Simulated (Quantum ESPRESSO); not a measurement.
# CdTe (F-43m): functionals and potentials for phonons, part 2 of 4

Aim: how far do the phonons of CdTe (F-43m) hang on the functional and the potentials?

Quantum ESPRESSO 7.5; DFT LDA, scalar-relativistic, plane waves, GBRV ultrasoft pseudopotentials.

So far. Step 2 (A first look): A gap of 0.50 eV opens on this mesh, so the crystal is taken as an insulator; the start stands at -1.4 GPa. Step 4 (Self-consistent run for the response): The cell stands at 0.054 GPa, close enough for phonons.

### 5. Linear response at Γ

At q = 0 one unit cell holds all displacements; symmetry groups them into irreducible representations that are solved one by one. The response to a field gives ε∞ and the Born charges, which polar modes need.

Input file ph.in:

```
phonons
&inputph
   prefix = 'x'
   outdir = './tmp'
   fildyn = 'g.dyn'
   tr2_ph = 1.0d-18
   epsil = .true.
/
0.000000000000 0.000000000000 0.000000000000
```

The run is started by

```bash
$ OMP_NUM_THREADS=1 mpirun -n 4 ph.x -nk 4 -in ph.in > ph.out
```

The log of the run:

```text
[banners, grids, parts of the stress and lines that vanish by symmetry left out]
[banner, memory and clock lines left out]
Program PHONON v.7.5

     ./tmp/x.save/

     IMPORTANT: XC functional enforced from input :
     Exchange-correlation= PZ
                           (   1   1   0   0   0   0   0)
     Any further DFT definition will be discarded
     Please, verify this is what you really want

     G-vector sticks info

     negative rho (up, down):  2.137E-02 0.000E+00
     Reading collected, re-writing distributed wavefunctions in ./tmp/

     Number and degeneracy of irreps per q-point
       N         xq(1)         xq(2)         xq(3)   N irreps
       1   0.000000000   0.000000000   0.000000000       2
        3   3

     Calculation of q =    0.0000000   0.0000000   0.0000000

     phonons

     bravais-lattice index     =            0
     lattice parameter (alat)  =       8.5713  a.u.
     unit-cell volume          =     445.2687 (a.u.)^3
     number of atoms/cell      =            2
     number of atomic types    =            2
     kinetic-energy cut-off    =      40.0000  Ry
     charge density cut-off    =     240.0000  Ry
     convergence threshold     =      1.0E-18
     beta                      =       0.7000
     number of iterations used =            4
     Exchange-correlation= PZ
                           (   1   1   0   0   0   0   0)

     celldm(1)=    8.57128  celldm(2)=    0.00000  celldm(3)=    0.00000
     celldm(4)=    0.00000  celldm(5)=    0.00000  celldm(6)=    0.00000

     crystal axes: (cart. coord. in units of alat)
               a(1) = (  0.0000  0.7071  0.7071 )
               a(2) = (  0.7071  0.0000  0.7071 )
               a(3) = (  0.7071  0.7071  0.0000 )

     reciprocal axes: (cart. coord. in units 2 pi/alat)
               b(1) = ( -0.7071  0.7071  0.7071 )
               b(2) = (  0.7071 -0.7071  0.7071 )
               b(3) = (  0.7071  0.7071 -0.7071 )

     Atoms inside the unit cell:

     Cartesian axes

     site n.  atom      mass           positions (alat units)
        1  Cd    112.4140   tau(    1) = (    0.00000    0.00000    0.00000  )
        2  Te    127.6000   tau(    2) = (    0.35355    0.35355    0.35355  )

     Computing dynamical matrix for
                    q = (   0.0000000   0.0000000   0.0000000 )

     25 Sym.Ops. (with q -> -q+G )

     G cutoff =  446.6249  (  27941 G-vectors)     FFT grid: ( 45, 45, 45)
     G cutoff =  297.7499  (  15185 G-vectors)  smooth grid: ( 36, 36, 36)
     number of k points=    29
                       cart. coord. in units 2pi/alat
        k(    1) = (   0.0000000   0.0000000   0.0000000), wk =   0.0039062
        k(    2) = (   0.0883883   0.0883883  -0.0883883), wk =   0.0312500
        k(    3) = (   0.1767767   0.1767767  -0.1767767), wk =   0.0312500
        [... further k-points left out ...]

     PseudoPot. # 1 for Cd read from file:
     ./pseudo/Cd.upf
     Pseudo is Ultrasoft + core correction, Zval = 12.0
     Using radial grid of  889 points,  6 beta functions with:
                l(1) =   0
                l(2) =   0
                l(3) =   1
                l(4) =   1
                l(5) =   2
                l(6) =   2
     Q(r) pseudized with  6 coefficients,  rinner =    1.000   1.000   1.000
                                                       1.000   1.000

     PseudoPot. # 2 for Te read from file:
     ./pseudo/Te.upf
     Pseudo is Ultrasoft + core correction, Zval =  6.0
     Using radial grid of  891 points,  5 beta functions with:
                l(1) =   0
                l(2) =   0
                l(3) =   1
                l(4) =   1
                l(5) =   2
     Q(r) pseudized with  6 coefficients,  rinner =    1.800   1.800   1.800
                                                       1.800   1.800

     Mode symmetry, T_d (-43m)  point group:

     Electric field:
     Dielectric constant
     Born effective charges as d Force / d E

     Atomic displacements:
     There are    2 irreducible representations

     Representation     1      3 modes -  To be done

     Representation     2      3 modes -  To be done

     Alpha used in Ewald sum =   2.4000

     negative rho (up, down):  2.137E-02 0.000E+00

     Electric Fields Calculation

      iter #   1   av.it.:   7.5
      thresh= 1.000E-02 alpha_mix =  0.700 |ddv_scf|^2 =  2.072E-07

      iter #   2   av.it.:  15.5
      thresh= 4.552E-05 alpha_mix =  0.700 |ddv_scf|^2 =  1.364E-08

      iter #   3   av.it.:  15.1
      thresh= 1.168E-05 alpha_mix =  0.700 |ddv_scf|^2 =  1.301E-10

      iter #   4   av.it.:  15.2
      thresh= 1.140E-06 alpha_mix =  0.700 |ddv_scf|^2 =  2.657E-12

      iter #   5   av.it.:  15.3
      thresh= 1.630E-07 alpha_mix =  0.700 |ddv_scf|^2 =  1.718E-13

      iter #   6   av.it.:  15.5
      thresh= 4.144E-08 alpha_mix =  0.700 |ddv_scf|^2 =  5.461E-15

      iter #   7   av.it.:  15.6
      thresh= 7.390E-09 alpha_mix =  0.700 |ddv_scf|^2 =  6.667E-17

      iter #   8   av.it.:  16.0
      thresh= 8.165E-10 alpha_mix =  0.700 |ddv_scf|^2 =  4.890E-19

     End of electric fields calculation

          Dielectric constant in cartesian axis

          (      11.885058437       0.000000000       0.000000000 )
          (       0.000000000      11.885058437       0.000000000 )
          (       0.000000000       0.000000000      11.885058437 )

          Effective charges (d Force / dE) in cartesian axis without acoustic sum rule applied (asr)

           atom    1  Cd    Mean Z*:        2.20650
      Ex  (        2.20650        0.00000       -0.00000 )
      Ey  (        0.00000        2.20650        0.00000 )
      Ez  (       -0.00000        0.00000        2.20650 )
           atom    2  Te    Mean Z*:       -2.27055
      Ex  (       -2.27055        0.00000       -0.00000 )
      Ey  (       -0.00000       -2.27055        0.00000 )
      Ez  (        0.00000       -0.00000       -2.27055 )

          Effective charges Sum: Mean:       -0.06405
             -0.06405        0.00000       -0.00000
              0.00000       -0.06405        0.00000
             -0.00000        0.00000       -0.06405

          Effective charges (d Force / dE) in cartesian axis with asr applied:
           atom    1  Cd    Mean Z*:        2.23852
      E*x (        2.23852       -0.00000       -0.00000 )
      E*y (        0.00000        2.23852       -0.00000 )
      E*z (       -0.00000        0.00000        2.23852 )
           atom    2  Te    Mean Z*:       -2.23852
      E*x (       -2.23852        0.00000        0.00000 )
      E*y (       -0.00000       -2.23852        0.00000 )
      E*z (        0.00000       -0.00000       -2.23852 )

     Representation #   1 modes #   1   2   3

     Self-consistent Calculation

      iter #   1   av.it.:   5.3
      thresh= 1.000E-02 alpha_mix =  0.700 |ddv_scf|^2 =  2.482E-08

      iter #   2   av.it.:  16.2
      thresh= 1.575E-05 alpha_mix =  0.700 |ddv_scf|^2 =  1.856E-09

      iter #   3   av.it.:  16.1
      thresh= 4.309E-06 alpha_mix =  0.700 |ddv_scf|^2 =  8.734E-11

      iter #   4   av.it.:  16.2
      thresh= 9.346E-07 alpha_mix =  0.700 |ddv_scf|^2 =  3.554E-12

      iter #   5   av.it.:  16.0
      thresh= 1.885E-07 alpha_mix =  0.700 |ddv_scf|^2 =  4.779E-14

      iter #   6   av.it.:  16.6
      thresh= 2.186E-08 alpha_mix =  0.700 |ddv_scf|^2 =  3.372E-16

[...]
End of self-consistent calculation

     Convergence has been achieved

     Representation #   2 modes #   4   5   6

     Self-consistent Calculation

[...]
iter #   2   av.it.:  15.9
      thresh= 1.088E-04 alpha_mix =  0.700 |ddv_scf|^2 =  2.346E-07

      iter #   3   av.it.:  15.7
      thresh= 4.844E-05 alpha_mix =  0.700 |ddv_scf|^2 =  7.517E-11

      iter #   4   av.it.:  16.7
      thresh= 8.670E-07 alpha_mix =  0.700 |ddv_scf|^2 =  4.849E-12

      iter #   5   av.it.:  16.6
      thresh= 2.202E-07 alpha_mix =  0.700 |ddv_scf|^2 =  6.572E-14

      iter #   6   av.it.:  16.0
      thresh= 2.564E-08 alpha_mix =  0.700 |ddv_scf|^2 =  4.273E-16

      iter #   7   av.it.:  16.6
      thresh= 2.067E-09 alpha_mix =  0.700 |ddv_scf|^2 =  1.210E-17

      iter #   8   av.it.:  15.9
      thresh= 3.478E-10 alpha_mix =  0.700 |ddv_scf|^2 =  1.600E-19

     End of self-consistent calculation

     Convergence has been achieved

     Number of q in the star =    1
     List of q in the star:
          1   0.000000000   0.000000000   0.000000000

          Dielectric constant in cartesian axis

          (      11.885058437       0.000000000       0.000000000 )
          (       0.000000000      11.885058437       0.000000000 )
          (       0.000000000       0.000000000      11.885058437 )

          Effective charges (d Force / dE) in cartesian axis without acoustic sum rule applied (asr)

           atom    1  Cd    Mean Z*:        2.20650
      Ex  (        2.20650        0.00000       -0.00000 )
      Ey  (        0.00000        2.20650        0.00000 )
      Ez  (       -0.00000        0.00000        2.20650 )
           atom    2  Te    Mean Z*:       -2.27055
      Ex  (       -2.27055        0.00000       -0.00000 )
      Ey  (       -0.00000       -2.27055        0.00000 )
      Ez  (        0.00000       -0.00000       -2.27055 )

          Effective charges Sum: Mean:       -0.06405
             -0.06405        0.00000       -0.00000
              0.00000       -0.06405        0.00000
             -0.00000        0.00000       -0.06405

          Effective charges (d Force / dE) in cartesian axis with asr applied:
           atom    1  Cd    Mean Z*:        2.23852
      E*x (        2.23852       -0.00000       -0.00000 )
      E*y (        0.00000        2.23852       -0.00000 )
      E*z (       -0.00000        0.00000        2.23852 )
           atom    2  Te    Mean Z*:       -2.23852
      E*x (       -2.23852        0.00000        0.00000 )
      E*y (       -0.00000       -2.23852        0.00000 )
      E*z (        0.00000       -0.00000       -2.23852 )

     Diagonalizing the dynamical matrix

     q = (    0.000000000   0.000000000   0.000000000 )

 **************************************************************************
     freq (    1) =      -0.184121 [THz] =      -6.141609 [cm-1]
     freq (    2) =      -0.184121 [THz] =      -6.141609 [cm-1]
     freq (    3) =      -0.184121 [THz] =      -6.141609 [cm-1]
     freq (    4) =       4.542975 [THz] =     151.537330 [cm-1]
     freq (    5) =       4.542975 [THz] =     151.537330 [cm-1]
     freq (    6) =       4.542975 [THz] =     151.537330 [cm-1]
 **************************************************************************

     Mode symmetry, T_d (-43m)  point group:

     freq (   1-   3) =         -6.1  [cm-1]   --> T_2  G_15 P_4   I+R
     freq (   4-   6) =        151.5  [cm-1]   --> T_2  G_15 P_4   I+R
```

Wall time 2.9 min (4 MPI ranks of AMD EPYC (Zen 3), shared host).

This step gave:

```
miss of the charge sum rule                                       : 0.06405 e
largest acoustic frequency at the zone centre before the sum rule : -6.14 cm⁻¹
highest optical zone-centre mode (no LO-TO term)                  : 151.5 cm⁻¹
lowest optical zone-centre mode                                   : 151.5 cm⁻¹
mean high-frequency dielectric constant                           : 11.89
largest Born charge in size (third of the trace)                  : 2.271 e
```

Born charge (rows field, columns displacement), before the sum rule (e), principal values of the symmetric part by kind of site:

```tsv
atom	atoms with these values	low	middle	high	mean
Cd1	1	2.21	2.21	2.21	2.21
Te2	1	-2.27	-2.27	-2.27	-2.27
```

In full for Cd1:

```
2.21 0.00 0.00
0.00 2.21 0.00
0.00 0.00 2.21
```

High-frequency dielectric tensor:

```
11.89  0.00  0.00
 0.00 11.89  0.00
 0.00  0.00 11.89
```

The acoustic modes at Γ come out as far as 6.1 cm⁻¹ from zero, where they should vanish, a small numerical error; the Born charges miss their sum rule by 0.064 e, too much: mesh or cutoff is short for the field response.

### 6. Zone-centre analysis

A rigid shift of the crystal must cost nothing, but grids and finite bases break this; the acoustic sum rule is imposed before the matrix is diagonalised again. With Born charges the intensities follow, and the static dielectric tensor.

Input file dynmat.in:

```
&input
   fildyn = 'g.dyn'
   asr = 'simple'
   fileig = 'dynmat.eig'
   lperm = .true.
/
```

The run is started by

```bash
$ dynmat.x -in dynmat.in > dynmat.out
```

The log of the run:

```text
[banner, memory and clock lines left out]
Program DYNMAT v.7.5

     Reading Dynamical Matrix from file g.dyn
     ...Force constants read
     ...epsilon and Z* read
     A direction for q was not specified:TO-LO splitting will be absent

     Polarizability (A^3 units)
     multiply by 0.216060 for Clausius-Mossotti correction
        57.153975    0.000000    0.000000
         0.000000   57.153975    0.000000
         0.000000    0.000000   57.153975

     IR activities are in (D/A)^2/amu units

# mode   [cm-1]    [THz]      IR
    1     -0.00   -0.0000    0.0000
    2     -0.00   -0.0000    0.0000
    3     -0.00   -0.0000    0.0000
    4    151.67    4.5469    1.9344
    5    151.67    4.5469    1.9344
    6    151.67    4.5469    1.9344

Electronic dielectric permittivity tensor (relative, adimensional)
        11.885058    0.000000    0.000000
         0.000000   11.885058    0.000000
         0.000000    0.000000   11.885058

 ... with zone-center polar mode contributions
        14.603358    0.000000    0.000000
         0.000000   14.603358    0.000000
         0.000000    0.000000   14.603358
```

The job ended after 0.97 s (1 thread).

This step gave:

- highest optical zone-centre mode (no LO-TO term): 151.7 cm⁻¹
- lowest optical zone-centre mode: 151.7 cm⁻¹
- mean static dielectric constant: 14.60

Unit eigenvectors of the mass-weighted matrix after the sum rule; no LO-TO term. The modes at Γ (shares of kinetic energy by element, %):

```tsv
mode	frequency (cm⁻¹)	symmetry	Cd %	Te %
1	0.0	acoustic	47	53
2	0.0	acoustic	47	53
3	0.0	acoustic	47	53
4	151.7	T2	53	47
5	151.7	T2	53	47
6	151.7	T2	53	47
```

Displacements in mode 4 (151.7 cm⁻¹), the largest set to 1:
```
Cd1  0.00  1.00  0.00
Te2  0.00 -0.88  0.00
```

Degenerate modes summed, no LO-TO term. Infrared lines, with heights relative to the strongest:

```tsv
position (cm⁻¹)	lines merged	label	IR intensity, relative
152	3	T2	100
```

Static dielectric tensor (ions relaxed, fixed cell):

```
14.60  0.00  0.00
 0.00 14.60  0.00
 0.00  0.00 14.60
```

The rule moves no optical mode by more than 0.2 cm⁻¹.

### 7. Modes along a direction of q (1 0 0)

A longitudinal polar mode sets up a macroscopic field that stiffens it; the term hangs on the direction from which q goes to zero.

Input file dynmat.in:

```
&input
   fildyn = 'g.dyn'
   asr = 'simple'
   fileig = 'dynmat.eig'
   q(1) = 1.0
   q(2) = 0.0
   q(3) = 0.0
/
```

The run is started by

```bash
$ dynmat.x -in dynmat.in > dynmat.out
```

The log of the run:

```text
[banner, memory and clock lines left out]
Program DYNMAT v.7.5

     Reading Dynamical Matrix from file g.dyn
     ...Force constants read
     ...epsilon and Z* read

     Polarizability (A^3 units)
     multiply by 0.216060 for Clausius-Mossotti correction
        57.153975    0.000000    0.000000
         0.000000   57.153975    0.000000
         0.000000    0.000000   57.153975

     IR activities are in (D/A)^2/amu units

# mode   [cm-1]    [THz]      IR
    1     -0.00   -0.0000    0.0000
    2     -0.00   -0.0000    0.0000
    3      0.00    0.0000    0.0000
    4    151.67    4.5469    1.9344
    5    151.67    4.5469    1.9344
    6    168.12    5.0401    1.9344
```

Elapsed: 0.91 s, on 1 thread.

Numbers from this step:

| Quantity | Value |
| --- | --- |
| highest mode moved by the LO-TO term | 168.1 cm⁻¹ |

Zone-centre frequencies as printed; negative means imaginary. Modes:

```tsv
mode	frequency (cm⁻¹)
1	0
2	0
3	0
4	151.7
5	151.7
6	168.1
```

The field moves one mode, from 152 to 168 cm⁻¹; the others stay.

### 8. Relaxing the cell and atoms, PBE, GBRV ultrasoft

Each level has its own equilibrium cell, and frequencies belong to that cell.

The potential files change with the level, under the same file names as before.

This step: DFT PBE, scalar-relativistic, plane waves, GBRV ultrasoft pseudopotentials (Quantum ESPRESSO 7.5).

Input file relax.in:

```
&control
   calculation = 'vc-relax'
   prefix = 'x'
   outdir = './tmp'
   pseudo_dir = './pseudo'
   tprnfor = .true.
   tstress = .true.
   forc_conv_thr = 2.0d-05
   etot_conv_thr = 1.0d-07
   nstep = 40
/
&system
   ibrav = 0
   nat = 2
   ntyp = 2
   ecutwfc = 48
   ecutrho = 288.0
   occupations = 'fixed'
   nbnd = 11
/
&electrons
   conv_thr = 1.0d-11
   mixing_beta = 0.7
   electron_maxstep = 100
/
&ions
/
&cell
   press_conv_thr = 0.2
/
ATOMIC_SPECIES
 Cd    112.4140  Cd.upf
 Te    127.6000  Te.upf
CELL_PARAMETERS angstrom
     0.000000000    3.207242862    3.207242862
     3.207242862    0.000000000    3.207242862
     3.207242862    3.207242862    0.000000000
ATOMIC_POSITIONS crystal
 Cd     0.000000000   0.000000000   0.000000000
 Te     0.250000000   0.250000000   0.250000000
K_POINTS automatic
 6 6 6 0 0 0
```

The run is started by

```bash
$ OMP_NUM_THREADS=1 mpirun -n 4 pw.x -nk 4 -in relax.in > relax.out
```

The log of the run:

```text
[banners, grids, parts of the stress and lines that vanish by symmetry left out]
[banner, memory and clock lines left out]
Program PWSCF v.7.5

[...]
kinetic-energy cutoff     =      48.0000  Ry
     charge density cutoff     =     288.0000  Ry
     scf convergence threshold =      1.0E-11
[...]
energy convergence thresh.=      1.0E-07
     force convergence thresh. =      2.0E-05
     press convergence thresh. =      2.0E-01
     Exchange-correlation= SLA  PW   PBE  PBE
                           (   1   4   3   4   0   0   0)
[...]
24 Sym. Ops. (no inversion) found
[...]
number of k points=    16
[...]
End of self-consistent calculation
[...]
highest occupied, lowest unoccupied level (ev):     5.5441    6.3987
!    total energy              =    -141.28404586 Ry
[...]
convergence has been achieved in  11 iterations
[...]
kinetic-energy cutoff     =      48.0000  Ry
     charge density cutoff     =     288.0000  Ry
     scf convergence threshold =      1.0E-13
[...]
press convergence thresh. =      2.0E-01
     Exchange-correlation= SLA  PW   PBE  PBE
                           (   1   4   3   4   0   0   0)
[...]
24 Sym. Ops. (no inversion) found
[...]
number of k points=    16
[...]
End of self-consistent calculation
[...]
highest occupied, lowest unoccupied level (ev):     4.3957    4.9577
!    total energy              =    -141.29045648 Ry
[...]
convergence has been achieved in  24 iterations
[...]
atom    1 type  1   force =     0.00000000    0.00000000    0.00000000
     atom    2 type  2   force =     0.00000000    0.00000000    0.00000000
     Total force =     0.000000     Total SCF correction =     0.000000
[...]
total   stress  (Ry/bohr**3)                   (kbar)     P=       -1.31
[...]
XML data file, charge density, pseudopotentials, collected wavefunctions
```

It took 78 s on 4 MPI ranks.

The steps of the relaxation:

```tsv
step	energy less that of the first step (eV)	largest force (eV/Å)	pressure (GPa)	volume (Å³)
1	0.0000	0.0000	4.30	65.98
2	-0.0339	0.0000	3.18	67.44
3	-0.0605	0.0000	2.08	69.07
4	-0.0812	0.0000	0.63	71.55
5	-0.0836	0.0000	0.05	72.71
6	-0.0836	0.0000	0.00	72.82
7	-0.0836	0.0000	0.00	72.82
8	-0.0872	0.0000	-0.13	72.82
```

```tsv
conventional cell, symmetrised	before	after	change
a (Å)	6.414	6.629	+3.3 %
b (Å)	6.414	6.629	+3.3 %
c (Å)	6.414	6.629	+3.3 %
volume (Å³/atom)	32.99	36.41	+10.4 %
```

The relaxed structure:

```xyz
2
Lattice="0.0000 3.3144 3.3144 3.3144 0.0000 3.3144 3.3144 3.3144 0.0000" Properties=species:S:1:pos:R:3 pbc="T T T"
Cd    0.0000    0.0000    0.0000
Te    1.6572    1.6572    1.6572
```

This step gave:

* volume per atom: 36.41 Å³
* pressure: -0.131 GPa
* gap on the k-mesh: 0.5620 eV

The volume changes by +10.4 % from the cell with which this run began.

[end of part 2 of 4]

[Host names and launcher messages were left out of these logs when they were recorded.]

[Logs are printed without paths, hosts, clocks, repeated set-up lines and the standing remarks that a program may print on its own settings, such as how far it seeks lower states.]

[Hosts, paths, dates, database ids (printed as entryN), source tags and the programs' standing remarks are cut or masked in the printed files.]
